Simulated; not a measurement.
# Sb_Ga (0) in a 54-atom cell of GaN (F-43m)

One charge state (0) of a substitutional impurity in GaN (F-43m), run in a cell of 54 host atoms with 1 Ga taken out and 1 Sb put in.

Method: plane-wave PAW DFT, r2SCAN; relaxation and single points of a defect supercell.

### 1. The starting structure

The cell holds 54 atoms: 26 Ga, 27 N and 1 Sb. Cell: a = 9.542 Å, b = 9.542 Å, c = 9.542 Å, α = 60.0°, β = 60.0°, γ = 60.0°. It derives from GaN (space group F-43m). Nearest the centre at fractional (0.333, 0.667, 0.667): Sb35 at 0.00 Å, N30 at 1.95 Å, N18 at 1.95 Å, N34 at 1.95 Å, N36 at 1.95 Å, Ga33 at 3.18 Å, Ga17 at 3.18 Å, Ga29 at 3.18 Å.

As a file:

```xyz
54
Lattice="0.0000 6.7473 6.7473 6.7473 0.0000 6.7473 6.7473 6.7473 0.0000" Properties=species:S:1:pos:R:3 pbc="T T T"
Ga    0.0000    0.0000    0.0000
N     1.1245    1.1245    1.1245
Ga    2.2491    2.2491    0.0000
N     3.3736    3.3736    1.1245
Ga    4.4982    4.4982    0.0000
N     5.6227    5.6227    1.1245
Ga    2.2491    0.0000    2.2491
N     3.3736    1.1245    3.3736
Ga    4.4982    2.2491    2.2491
N     5.6227    3.3736    3.3736
Ga    6.7473    4.4982    2.2491
N     7.8718    5.6227    3.3736
Ga    4.4982    0.0000    4.4982
N     5.6227    1.1245    5.6227
Ga    6.7473    2.2491    4.4982
N     7.8718    3.3736    5.6227
Ga    8.9964    4.4982    4.4982
N    10.1209    5.6227    5.6227
Ga    0.0000    2.2491    2.2491
N     1.1245    3.3736    3.3736
Ga    2.2491    4.4982    2.2491
N     3.3736    5.6227    3.3736
Ga    4.4982    6.7473    2.2491
N     5.6227    7.8718    3.3736
Ga    2.2491    2.2491    4.4982
N     3.3736    3.3736    5.6227
Ga    4.4982    4.4982    4.4982
N     5.6227    5.6227    5.6227
Ga    6.7473    6.7473    4.4982
N     7.8718    7.8718    5.6227
Ga    4.4982    2.2491    6.7473
N     5.6227    3.3736    7.8718
Ga    6.7473    4.4982    6.7473
N     7.8718    5.6227    7.8718
Sb    8.9964    6.7473    6.7473
N    10.1209    7.8718    7.8718
Ga    0.0000    4.4982    4.4982
N     1.1245    5.6227    5.6227
Ga    2.2491    6.7473    4.4982
N     3.3736    7.8718    5.6227
Ga    4.4982    8.9964    4.4982
N     5.6227   10.1209    5.6227
Ga    2.2491    4.4982    6.7473
N     3.3736    5.6227    7.8718
Ga    4.4982    6.7473    6.7473
N     5.6227    7.8718    7.8718
Ga    6.7473    8.9964    6.7473
N     7.8718   10.1209    7.8718
Ga    4.4982    4.4982    8.9964
N     5.6227    5.6227   10.1209
Ga    6.7473    6.7473    8.9964
N     7.8718    7.8718   10.1209
Ga    8.9964    8.9964    8.9964
N    10.1209   10.1209   10.1209
```

Known beforehand: the electronic dielectric constant, 6.00, and the static one, 10.56, computed on the host (DFPT, PBEsol, on the r2SCAN cell), and a cell off the functional's own equilibrium shifts the ionic part.

The cell's shortest repeat is 9.5 Å.

### 2. Geometry, r2SCAN

Random displacements of about 0.05 Å break the site symmetry at the start, so that the relaxation can reach a distorted minimum if there is one. Forces are taken on a 2×2×2 shifted mesh.

Input file q0.relax/input.yaml:

```yaml
crystal:
  lattice:
    - [0.0, 6.74729083, 6.74729083]
    - [6.74729083, 0.0, 6.74729083]
    - [6.74729083, 6.74729083, 0.0]
  atoms:
    - { symbol: Ga, position: [0.0, 0.0, 0.0] }
    - { symbol: "N", position: [0.08333333, 0.08333333, 0.08333333] }
    - { symbol: Ga, position: [0.0, 0.0, 0.33333333] }
    - { symbol: "N", position: [0.08333333, 0.08333333, 0.41666667] }
    - { symbol: Ga, position: [0.0, 0.0, 0.66666667] }
    - { symbol: "N", position: [0.08333333, 0.08333333, 0.75] }
    - { symbol: Ga, position: [0.0, 0.33333333, 0.0] }
    - { symbol: "N", position: [0.08333333, 0.41666667, 0.08333333] }
    - { symbol: Ga, position: [0.0, 0.33333333, 0.33333333] }
    - { symbol: "N", position: [0.08333333, 0.41666667, 0.41666667] }
    - { symbol: Ga, position: [0.0, 0.33333333, 0.66666667] }
    - { symbol: "N", position: [0.08333333, 0.41666667, 0.75] }
    - { symbol: Ga, position: [0.0, 0.66666667, 0.0] }
    - { symbol: "N", position: [0.08333333, 0.75, 0.08333333] }
    - { symbol: Ga, position: [0.0, 0.66666667, 0.33333333] }
    - { symbol: "N", position: [0.08333333, 0.75, 0.41666667] }
    - { symbol: Ga, position: [0.0, 0.66666667, 0.66666667] }
    - { symbol: "N", position: [0.08333333, 0.75, 0.75] }
    - { symbol: Ga, position: [0.33333333, 0.0, 0.0] }
    - { symbol: "N", position: [0.41666667, 0.08333333, 0.08333333] }
    - { symbol: Ga, position: [0.33333333, 0.0, 0.33333333] }
    - { symbol: "N", position: [0.41666667, 0.08333333, 0.41666667] }
    - { symbol: Ga, position: [0.33333333, 0.0, 0.66666667] }
    - { symbol: "N", position: [0.41666667, 0.08333333, 0.75] }
    - { symbol: Ga, position: [0.33333333, 0.33333333, 0.0] }
    - { symbol: "N", position: [0.41666667, 0.41666667, 0.08333333] }
    - { symbol: Ga, position: [0.33333333, 0.33333333, 0.33333333] }
    - { symbol: "N", position: [0.41666667, 0.41666667, 0.41666667] }
    - { symbol: Ga, position: [0.33333333, 0.33333333, 0.66666667] }
    - { symbol: "N", position: [0.41666667, 0.41666667, 0.75] }
    - { symbol: Ga, position: [0.33333333, 0.66666667, 0.0] }
    - { symbol: "N", position: [0.41666667, 0.75, 0.08333333] }
    - { symbol: Ga, position: [0.33333333, 0.66666667, 0.33333333] }
    - { symbol: "N", position: [0.41666667, 0.75, 0.41666667] }
    - { symbol: Sb, position: [0.33333333, 0.66666667, 0.66666667] }
    - { symbol: "N", position: [0.41666667, 0.75, 0.75] }
    - { symbol: Ga, position: [0.66666667, 0.0, 0.0] }
    - { symbol: "N", position: [0.75, 0.08333333, 0.08333333] }
    - { symbol: Ga, position: [0.66666667, 0.0, 0.33333333] }
    - { symbol: "N", position: [0.75, 0.08333333, 0.41666667] }
    - { symbol: Ga, position: [0.66666667, 0.0, 0.66666667] }
    - { symbol: "N", position: [0.75, 0.08333333, 0.75] }
    - { symbol: Ga, position: [0.66666667, 0.33333333, 0.0] }
    - { symbol: "N", position: [0.75, 0.41666667, 0.08333333] }
    - { symbol: Ga, position: [0.66666667, 0.33333333, 0.33333333] }
    - { symbol: "N", position: [0.75, 0.41666667, 0.41666667] }
    - { symbol: Ga, position: [0.66666667, 0.33333333, 0.66666667] }
    - { symbol: "N", position: [0.75, 0.41666667, 0.75] }
    - { symbol: Ga, position: [0.66666667, 0.66666667, 0.0] }
    - { symbol: "N", position: [0.75, 0.75, 0.08333333] }
    - { symbol: Ga, position: [0.66666667, 0.66666667, 0.33333333] }
    - { symbol: "N", position: [0.75, 0.75, 0.41666667] }
    - { symbol: Ga, position: [0.66666667, 0.66666667, 0.66666667] }
    - { symbol: "N", position: [0.75, 0.75, 0.75] }
  host:
    repeats: [3, 3, 3]
    atoms:
      - { symbol: Ga, position: [0.0, 0.0, 0.0] }
      - { symbol: "N", position: [0.25, 0.25, 0.25] }
basis:
  ecutwfc: 500
  xc_grid: 2
hamiltonian:
  xc: r2scan
  pseudopotentials: { kind: paw, paw: { folder: soft_1 } }
kpoints:
  mp_grid: { grid: [2, 2, 2], shift: [0.5, 0.5, 0.5] }
scf:
  occupations: { method: fixed }
  max_iter: 100
output:
  forces: true
  charged_corrections:
    epsilon: 6.0
    static_epsilon: 10.56
    defect_position: [0.333333, 0.666667, 0.666667]
relax:
  f_tol: 0.02
  max_steps: 80
  random_displacement: { amplitude: 0.05, seed: 3482 }
checkpoint:
  write: "../q0.relax.run"
  compress: false
  write_wavefunctions: true
  write_every: 100000
```

The run is started by

```sh
> dft run input.yaml --threads 4 --pin off --max-ram 15073MiB --backend cpu --events-out ev --progress --plain --runs-dir out
```

Numbers of over 12 decimals in the logs are rounded to 6 here.

Log:

```text
[... repeated set-up lines and file paths are left out, and long positions are rounded to six places ...]
Engine: dft, aarch64-unknown-linux-gnu
Pseudopotentials: kind: paw
Pseudopotential: Ga, paw, valence charge 13, recommended cutoff 500 eV (meta_gga), soft_1/Ga.paw
Pseudopotential: N, paw, valence charge 5, recommended cutoff 500 eV (meta_gga), soft_1/N.paw
Pseudopotential: Sb, paw, valence charge 15, recommended cutoff 500 eV (meta_gga), soft_1/Sb.paw
Functional definition: r2SCAN
  parameter k0 = 0.174
  parameter k1 = 0.065
  parameter a1 = 4.9479
  exchange = r2scan_x(k0 = k0, k1 = k1, a1 = a1)
  correlation = r2scan_c
Crystal: 54 atoms, lattice volume = 614.353 Å³
Basis set: ecut = 500 eV, 15593 PW (Γ), exchange–correlation on 144×144×144 points (8 copies of the dense FFT grid, shifted against one another)
Bands: 298, of which v1, the nominal top of the filled ones, is band 244 counted from 1 (243 counted from 0)
Symmetry: 1 space group operations
k-points: 4 of 8 (time reversal used)
Non-local potential: Ga, projectors of the file, l = 0: 2, l = 1: 2, l = 2: 3, l = 3: 1
Non-local potential: N, projectors of the file, l = 0: 2, l = 1: 2, l = 2: 1
Non-local potential: Sb, projectors of the file, l = 0: 2, l = 1: 2, l = 2: 2, l = 3: 1
PAW form: soft (Blöchl's): semilocal exchange-correlation on the pseudo side does not see the compensation charge
PAW frozen core: Ga, regenerated for the run's functional (the file was generated under x = pbe(κ = 0.804, μ = 0.219515), c = pbe(β = 0.066725))
PAW frozen core: N, regenerated for the run's functional (the file was generated under x = pbe(κ = 0.804, μ = 0.219515), c = pbe(β = 0.066725))
PAW frozen core: Sb, regenerated for the run's functional (the file was generated under x = pbe(κ = 0.804, μ = 0.219515), c = pbe(β = 0.066725))
PAW one-centre angular grid: Ga, 590 points (default); XC on 160 Gauss nodes
PAW one-centre angular grid: N, 302 points (default); XC on 160 Gauss nodes
PAW one-centre angular grid: Sb, 590 points (default); XC on 160 Gauss nodes
Initial density: superposition of atomic densities (chi_scale 0.1, normalization cell, long waves kept (reshape's long-wave potential 0.10 eV rms))
Initial wavefunctions: pseudopotential atomic-orbital guess
Functional: x = r2scan, c = r2scan; τ floored in thin density (d = 2e-4 eV/Å³)
SCF iter   1: F=—  HF=-115478.347367 eV  |F-HF|=—  |Δ(HF+E_count)|=         —  Δρ=1.16e-1  dr2=7.37e1  dr2_τ=8.05e0  ethr=3.10e-3  ⟨swp⟩=5.0  Hψ=3836  notcnv=0  defer=201
preconditioner: auto → Resta (q_TF=auto, 2.626 Å⁻¹)  ε∞=4.3  [insulator: Δε(μ)=0.587 eV  Ē_g=18.122 eV  n_scr=168 (ndim 8)  ℏωp=33.1 eV  f_vac=0.000  ε∞_Penn≈4.3]
SCF iter   2: F=—  HF=-115462.619294 eV  |F-HF|=—  |Δ(HF+E_count)|=    1.57e1  Δρ=5.11e-2  dr2=9.27e0  dr2_τ=1.08e0  ethr=3.10e-3  ⟨swp⟩=3.0  Hψ=2293  notcnv=0  defer=206
SCF iter   3: F=—  HF=-115463.441573 eV  |F-HF|=—  |Δ(HF+E_count)|=   8.22e-1  Δρ=1.85e-2  dr2=1.58e0  dr2_τ=1.05e-1  ethr=1.90e-3  ⟨swp⟩=2.0  Hψ=1337  notcnv=0  defer=207
SCF iter   4: F=—  HF=-115463.381223 eV  |F-HF|=—  |Δ(HF+E_count)|=   6.04e-2  Δρ=4.72e-3  dr2=1.45e-1  dr2_τ=1.79e-2  ethr=3.23e-4  ⟨swp⟩=3.0  Hψ=1319  notcnv=0  defer=207
SCF iter   5: F=—  HF=-115463.393092 eV  |F-HF|=—  |Δ(HF+E_count)|=   1.19e-2  Δρ=2.57e-3  dr2=3.11e-2  dr2_τ=3.35e-3  ethr=2.97e-5  ⟨swp⟩=3.2  Hψ=2199  notcnv=0  defer=208
SCF iter   6: F=—  HF=-115463.397015 eV  |F-HF|=—  |Δ(HF+E_count)|=   3.92e-3  Δρ=8.36e-4  dr2=3.88e-3  dr2_τ=1.06e-4  ethr=6.37e-6  ⟨swp⟩=2.2  Hψ=1884  notcnv=0  defer=208
SCF iter   7: F=—  HF=-115463.397208 eV  |F-HF|=—  |Δ(HF+E_count)|=   1.93e-4  Δρ=1.94e-4  dr2=2.56e-4  dr2_τ=1.54e-5  ethr=7.95e-7  ⟨swp⟩=2.0  Hψ=1962  notcnv=0  defer=208
SCF iter   8: F=—  HF=-115463.397200 eV  |F-HF|=—  |Δ(HF+E_count)|=   8.07e-6  Δρ=6.33e-5  dr2=2.12e-5  dr2_τ=1.57e-6  ethr=5.26e-8  ⟨swp⟩=2.0  Hψ=1954  notcnv=0  defer=208
SCF iter   9: F=-115463.397204 eV  HF=-115463.397205 eV  |F-HF|=7.64e-7  |Δ(HF+E_count)|=   5.00e-6  Δρ=1.74e-5  dr2=1.52e-6  dr2_τ=9.83e-8  ethr=2.05e-9  ⟨swp⟩=4.0  Hψ=4116  notcnv=0
SCF 1 converged in 9 iterations: F = -115463.397204 eV  dr2 = 1.52e-6
  greatest PAW one-centre occupation: 0.996 electrons in one spin orbital (limit 2), on the Sb atom at site 34 (counted from 0), in its partial waves of l = 2
relax step   1: F+E_penalty+E_count = -115463.39720380 eV  Δ(F+E_penalty+E_count) = +0.000e0 eV  max|allowed force component| = 2.400e0 eV/Å  Δτ_max = 0.0000 Å  (9 SCF iters, dr2 threshold 1.00e-5 eV, accepted)
[... the SCF cycles and remarks between the steps are left out from here to the last step ...]
relax step   2: F+E_penalty+E_count = -115464.95744169 eV  Δ(F+E_penalty+E_count) = -1.560e0 eV  max|allowed force component| = 1.292e0 eV/Å  Δτ_max = 0.1021 Å  (6 SCF iters, dr2 threshold 1.00e-4 eV, accepted)
relax step   3: F+E_penalty+E_count = -115465.63626028 eV  Δ(F+E_penalty+E_count) = -6.788e-1 eV  max|allowed force component| = 2.610e-1 eV/Å  Δτ_max = 0.2000 Å  (6 SCF iters, dr2 threshold 1.00e-4 eV, accepted)
relax step   4: F+E_penalty+E_count = -115465.68851100 eV  Δ(F+E_penalty+E_count) = -5.225e-2 eV  max|allowed force component| = 1.864e-1 eV/Å  Δτ_max = 0.0832 Å  (7 SCF iters, dr2 threshold 4.26e-6 eV, accepted)
relax step   5: F+E_penalty+E_count = -115465.65445637 eV  Δ(F+E_penalty+E_count) = +3.405e-2 eV  max|allowed force component| = 4.866e-1 eV/Å  Δτ_max = 0.1912 Å  (8 SCF iters, dr2 threshold 2.17e-6 eV, rejected (line search))
relax step   6: F+E_penalty+E_count = -115465.73209010 eV  Δ(F+E_penalty+E_count) = -4.358e-2 eV  max|allowed force component| = 2.476e-1 eV/Å  Δτ_max = 0.0655 Å  (9 SCF iters, accepted)
relax step   7: F+E_penalty+E_count = -115465.75593466 eV  Δ(F+E_penalty+E_count) = -2.384e-2 eV  max|allowed force component| = 2.074e-1 eV/Å  Δτ_max = 0.1000 Å  (6 SCF iters, dr2 threshold 3.13e-5 eV, accepted)
relax step   8: F+E_penalty+E_count = -115465.76273237 eV  Δ(F+E_penalty+E_count) = -6.798e-3 eV  max|allowed force component| = 5.056e-2 eV/Å  Δτ_max = 0.0142 Å  (4 SCF iters, dr2 threshold 3.02e-5 eV, accepted)
SCF iter   1: F=—  HF=-115465.762763 eV  |F-HF|=—  |Δ(HF+E_count)|=         —  Δρ=2.50e-4  dr2=3.53e-4  dr2_τ=6.06e-4  ethr=4.26e-7  ⟨swp⟩=5.0  Hψ=3573  notcnv=0  defer=208
SCF iter   2: F=—  HF=-115465.763139 eV  |F-HF|=—  |Δ(HF+E_count)|=   3.76e-4  Δρ=1.22e-4  dr2=5.67e-5  dr2_τ=4.32e-6  ethr=7.24e-8  ⟨swp⟩=2.0  Hψ=2280  notcnv=0  defer=208
SCF iter   3: F=—  HF=-115465.763097 eV  |F-HF|=—  |Δ(HF+E_count)|=   4.19e-5  Δρ=4.89e-5  dr2=1.34e-5  dr2_τ=8.57e-7  ethr=1.16e-8  ⟨swp⟩=2.0  Hψ=1974  notcnv=0  defer=201
SCF iter   4: F=—  HF=-115465.763100 eV  |F-HF|=—  |Δ(HF+E_count)|=   2.68e-6  Δρ=1.55e-5  dr2=1.43e-6  dr2_τ=1.85e-7  ethr=2.74e-9  ⟨swp⟩=2.0  Hψ=1974  notcnv=0  defer=202
SCF iter   5: F=—  HF=-115465.763100 eV  |F-HF|=—  |Δ(HF+E_count)|=   7.81e-8  Δρ=5.47e-6  dr2=1.52e-7  dr2_τ=1.10e-8  ethr=2.93e-10  ⟨swp⟩=2.0  Hψ=1966  notcnv=0  defer=203
SCF iter   6: F=-115465.763100 eV  HF=-115465.763100 eV  |F-HF|=1.39e-8  |Δ(HF+E_count)|=   4.93e-8  Δρ=1.90e-6  dr2=2.18e-8  dr2_τ=2.52e-9  ethr=2.05e-11  ⟨swp⟩=4.0  Hψ=4116  notcnv=0
SCF 9 converged in 6 iterations: F = -115465.763100 eV  dr2 = 2.18e-8
relax step   9: F+E_penalty+E_count = -115465.76310026 eV  Δ(F+E_penalty+E_count) = -3.679e-4 eV  max|allowed force component| = 1.157e-2 eV/Å  Δτ_max = 0.0064 Å  (6 SCF iters, accepted)
NSCF: frozen V_eff on 4 k-points
the band table was solved once a step of the walk had ended and its energy, with any forces and stress, was formed, with the checks that follow a solve (4670 applications of the Hamiltonian). They found nothing against the state; [...]
iter 1 solved again at ethr=4.49e-12 eV; its pass at ethr=3.10e-3 eV (dr2=2.19e-8 eV) is discarded
SCF iter   1: F=—  HF=-115465.763100 eV  |F-HF|=—  |Δ(HF+E_count)|=         —  Δρ=1.90e-6  dr2=2.18e-8  dr2_τ=2.52e-9  ethr=4.49e-12  ⟨swp⟩=1.0  Hψ=3312  notcnv=0
SCF iter   2: F=-115465.763100 eV  HF=-115465.763100 eV  |F-HF|=1.57e-9  |Δ(HF+E_count)|=   2.58e-9  Δρ=7.73e-7  dr2=3.85e-9  dr2_τ=4.84e-10  ethr=4.46e-12  ⟨swp⟩=3.2  Hψ=3141  notcnv=0
SCF 10 converged in 2 iterations: F = -115465.763100 eV  dr2 = 3.85e-9
NSCF: frozen V_eff on 4 k-points
the band table was solved once a step of the walk had ended and its energy, with any forces and stress, was formed, with the checks that follow a solve (3602 applications of the Hamiltonian). They found nothing against the state; [...]
SCF converged after 2 iterations
Free energy (F): -115465.763100 eV
Harris-Foulkes:  -115465.763100 eV  (|F-HF|=1.57e-9)
Internal energy: -115465.763100 eV  (E = F + TS)
E sigma→0 (E₀):  -115465.763100 eV
Fermi energy:    11.997134 eV
--- Per-component energies (eV) ---
  E_band       = -420.480451
  E_kinetic    = 6559.793250
  E_local      = -38035.138352  (includes V_loc(G=0)·N_el)
  E_nonlocal   = -951.093037
  E_hartree    = 23884.200859
  E_xc         = -3167.769559
  E_vxc        = -3827.640187  (∫ρ·V_xc dr)
  E_paw        = -60373.399352  (= ΣΔE_a)
  E_vpaw       = -12144.093343  (= ΣTr[D̂ρ^β])
  E_aug_tail   = 0.000563  (compensation charges beyond the density's cutoff)
  E_vtau       = 209.288922  (kinetic-family band-sum trace: ∫τ·v_τ [+ j·A + Jᵃ·Aᵃ] dr)
  E_ewald      = -43365.085581
  E_core_change = -17.271892  (= ΣΔE_core)
  E_smearing   = -0.000000  (= −TS)
  E_closure    = 0.000000  (closes the sum)
  Σ components = -115465.763100   (vs F -115465.763100, Δ=0.00e0)
--- Forces (eV/Å), atoms counted from 1 ---
  atom   1  Ga     0.00011253    -0.00070596    -0.00051933
  atom   2  N     -0.00043355    -0.00048886    -0.00055135
  [... 14 atoms left out ...]
  atom  17  Ga    -0.00062977     0.00412118     0.00399185
  atom  18  N     -0.01085398     0.00051086     0.00162988
  [... 6 atoms left out ...]
  atom  25  Ga     0.00050768    -0.00016072    -0.00179153
  [... 3 atoms left out ...]
  atom  29  Ga     0.00421806    -0.00017000     0.00444712
  atom  30  N     -0.00002225    -0.00960107    -0.00000140
  [... 2 atoms left out ...]
  atom  33  Ga     0.00410819     0.00438398    -0.00092499
  atom  34  N      0.00145467     0.00023424    -0.01160678
  atom  35  Sb    -0.00046387    -0.00022849     0.00004844
  atom  36  N      0.00265688     0.00216913     0.00216624
  [... 10 atoms left out ...]
  atom  47  Ga    -0.00170898    -0.00012557     0.00038615
  [... 7 atoms left out ...]
  max |Σ_I F_I| component: 2.09e-3 eV/Å
--- Band table (eV) ---
  k-point 0: bands = ["-19.1133", "-19.1132", "-18.9938", "-18.9885", [... 290 left out ...] "19.1411", "19.3273", "19.4714", "19.4716"]
  k-point 1: bands = ["-19.1133", "-19.1132", "-18.9938", "-18.9885", [... 290 left out ...] "18.8496", "19.0392", "19.1957", "19.4480"]
  [... further k-points left out ...]
--- Relaxed structure (9 steps of the walk, 8 accepted, 0 SCFs on fresh bases) ---
  F+E_penalty+E_count = -115465.76310026 eV   max|allowed force component| = 1.157e-2 eV/Å
  atoms:
    - { symbol: Ga, position: [-0.000261, 0.000709, 0.001101] }
    - { symbol: N, position: [0.083426, 0.083905, 0.084292] }
    [... 14 atoms left out ...]
    - { symbol: Ga, position: [-0.002866, 0.667998, 0.668385] }
    - { symbol: N, position: [0.051331, 0.767131, 0.767547] }
    [... 6 atoms left out ...]
    - { symbol: Ga, position: [0.334949, 0.326929, 0.009213] }
    [... 3 atoms left out ...]
    - { symbol: Ga, position: [0.335126, 0.330005, 0.668380] }
    - { symbol: N, position: [0.434261, 0.384245, 0.767514] }
    [... 2 atoms left out ...]
    - { symbol: Ga, position: [0.335135, 0.668004, 0.330379] }
    - { symbol: N, position: [0.434294, 0.767139, 0.384580] }
    - { symbol: Sb, position: [0.318904, 0.651790, 0.652156] }
    - { symbol: N, position: [0.411028, 0.743889, 0.744271] }
    [... 10 atoms left out ...]
    - { symbol: Ga, position: [0.675961, 0.326927, 0.668204] }
    [... 7 atoms left out ...]
```

Run time: 6.9 min. Hardware: 4 threads of Arm Neoverse V2, shared host; peak memory 5.3 GiB.

Relaxation path:

```tsv
step	energy less that of the first step (eV)	largest force component (eV/Å)
1	0.0000	2.3998
2	-1.5602	1.2916
3	-2.2391	0.2610
4	-2.2913	0.1864
5	-2.2573	0.4866
6	-2.3349	0.2476
7	-2.3587	0.2074
8	-2.3655	0.0506
9	-2.3659	0.0116
```

Relaxation step 5 was tried and not accepted.

The atoms that moved most (Å, from the sites as typed, ahead of the random displacement, the mean shift of all atoms taken out):

```tsv
atom	dx	dy	dz	length
Sb35	-0.198	-0.198	-0.198	0.343
N34	-0.100	-0.100	0.234	0.274
N18	0.234	-0.100	-0.100	0.274
N30	-0.100	0.234	-0.100	0.274
N36	-0.079	-0.079	-0.079	0.138
Ga13	0.070	0.019	-0.032	0.080
Ga51	-0.032	0.019	0.070	0.080
Ga47	-0.032	0.070	0.019	0.080
```

The largest force component ends at 0.0116 eV/Å, within the tolerance of 0.02 eV/Å. The energy fell by 2.37 eV, counted from the randomly displaced start.

Neighbours of Sb35 at the end:

```tsv
atom	distance (Å)
N30	2.129
N18	2.129
N34	2.129
N36	2.153
Ga17	2.924
Ga33	2.924
Ga29	2.924
Ga5	3.275
Ga21	3.275
Ga51	3.275
Ga25	3.275
Ga13	3.275
Ga47	3.275
```

(Part 1 of 2 ends here.)

[Logs are printed without paths, hosts, clocks, repeated set-up lines and the standing remarks that a program may print on its own settings, such as how far it seeks lower states.]

[Hosts, paths, dates, database ids (printed as entryN), source tags and the programs' standing remarks are cut or masked in the printed files.]

[A defect's name tells the site on which it was built; relaxed atoms can leave that site.]

[For some hosts the program warned that the k-mesh of the response run may be too coarse for force constants and the static dielectric constant; such warnings are not shown here.]
